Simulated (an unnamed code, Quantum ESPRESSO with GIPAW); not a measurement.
# Working through the 1H shielding tensor of BaH4I2O2

A GIPAW calculation (PBEsol, plane-wave PAW, Quantum ESPRESSO with GIPAW in a patched development version; no macroscopic shape term) gives this shielding tensor, in ppm and Cartesian axes, for one H site of BaH4I2O2 (atom 15; bound to O; site symmetry 1):

```
     18.250        4.561        6.466
      6.372       15.514        7.701
      7.235        7.021       14.797
```

The cell is the C2/c form of a database entry, atoms relaxed, static and at 0 K, with no spin-orbit coupling beside its heavy atoms.

Reference lines, from the same functional and files: 1H: δ = (29.71 − σ) / 1.204, zero at TMS, fitted to 11 measured values, from Ca(BH4)2, Ca(OH)2, CsH2PO4, LiBH4, LiH, MgH2, NaH, NaOH and NH4H2PO4, with a scatter of 0.61 ppm r.m.s., with σ taken with the shape term of a sphere (8.9 ppm here). Kinds of site that fitted badly were split off after the misses were seen, so the scatter is that of the points kept.

**Task.** Find the isotropic shielding, the principal values, span and skew, and the reduced anisotropy and asymmetry, and turn them into shifts.

1. The isotropic value is a third of the trace: (18.250 + 15.514 + 14.797) / 3 = 16.19 ppm.

2. Line positions depend to first order on the symmetric part alone, (σ + σᵀ)/2. The antisymmetric part, at most 0.91 ppm here, drops out. Less the isotropic value, the symmetric part is

```
      2.063        5.466        6.850
      5.466       -0.673        7.361
      6.850        7.361       -1.390
```

3. For this traceless matrix D, let p = tr(D²)/6 = 44.77 and q = det(D)/2 = 257.3. With φ = arccos(q / p^(3/2)) / 3 = 10.27°, the eigenvalues are 2√p cos(φ + 120°·m): 13.17, -4.52 and -8.65. So σ11 = 7.54, σ22 = 11.67 and σ33 = 29.35 ppm.

4. Span Ω = σ33 − σ11 = 21.82 ppm. Skew κ = 3(σ_iso − σ22)/Ω = 0.62.

5. In the Haeberlen order, zz is the value farthest from σ_iso (29.35), yy the nearest (11.67). The reduced anisotropy is σ_zz − σ_iso = 13.17 ppm and η = (σ_yy − σ_xx)/(σ_zz − σ_iso) = 0.31.

6. On the shift scale δ = (29.71 − σ − 8.94) / 1.204: δ_iso = 3.80 ppm, δ11 = 10.99, δ22 = 7.55, δ33 = -7.13 ppm. From the shielding alone, a static powder pattern of a rigid site has its edges at δ11 and δ33 and its peak at δ22; dipolar couplings among these abundant spins would blur it. The line's scatter, 0.61 ppm, is the least error to expect on δ_iso. The slope was fitted to isotropic values, so its use on principal values is an assumption. The sphere's term is a rough estimate taken as isotropic; its anisotropy can move the principal values by a few ppm, most in hexagonal and trigonal cells, where this build's susceptibility is unreliable.

Wall times in the study that this comes from, which may hold more runs than are used here (PBEsol, BaH4I2O2, 18 atoms, k-mesh 3×3×3, cutoff 55 Ry), all on 4 MPI ranks of Arm Neoverse V1, shared host:

| program | run | wall time |
| --- | --- | --- |
| Quantum ESPRESSO's pw.x | SCF | 4.3 min |
| Quantum ESPRESSO's gipaw.x | NMR shieldings | 20 min |

Each time is that of one step. Some steps read the files of earlier runs, which need not all be listed here.

[Banner, clock, file and message-heading lines were taken out of the pw.x and gipaw.x logs.]

[Logs are printed without paths, hosts, clocks, repeated set-up lines and the standing remarks that a program may print on its own settings, such as how far it seeks lower states.]

[Hosts, paths, dates, database ids (printed as entryN), source tags and the programs' standing remarks are cut or masked in the printed files.]

[This study's Quantum ESPRESSO runs used a patched development version (8.0dev).]
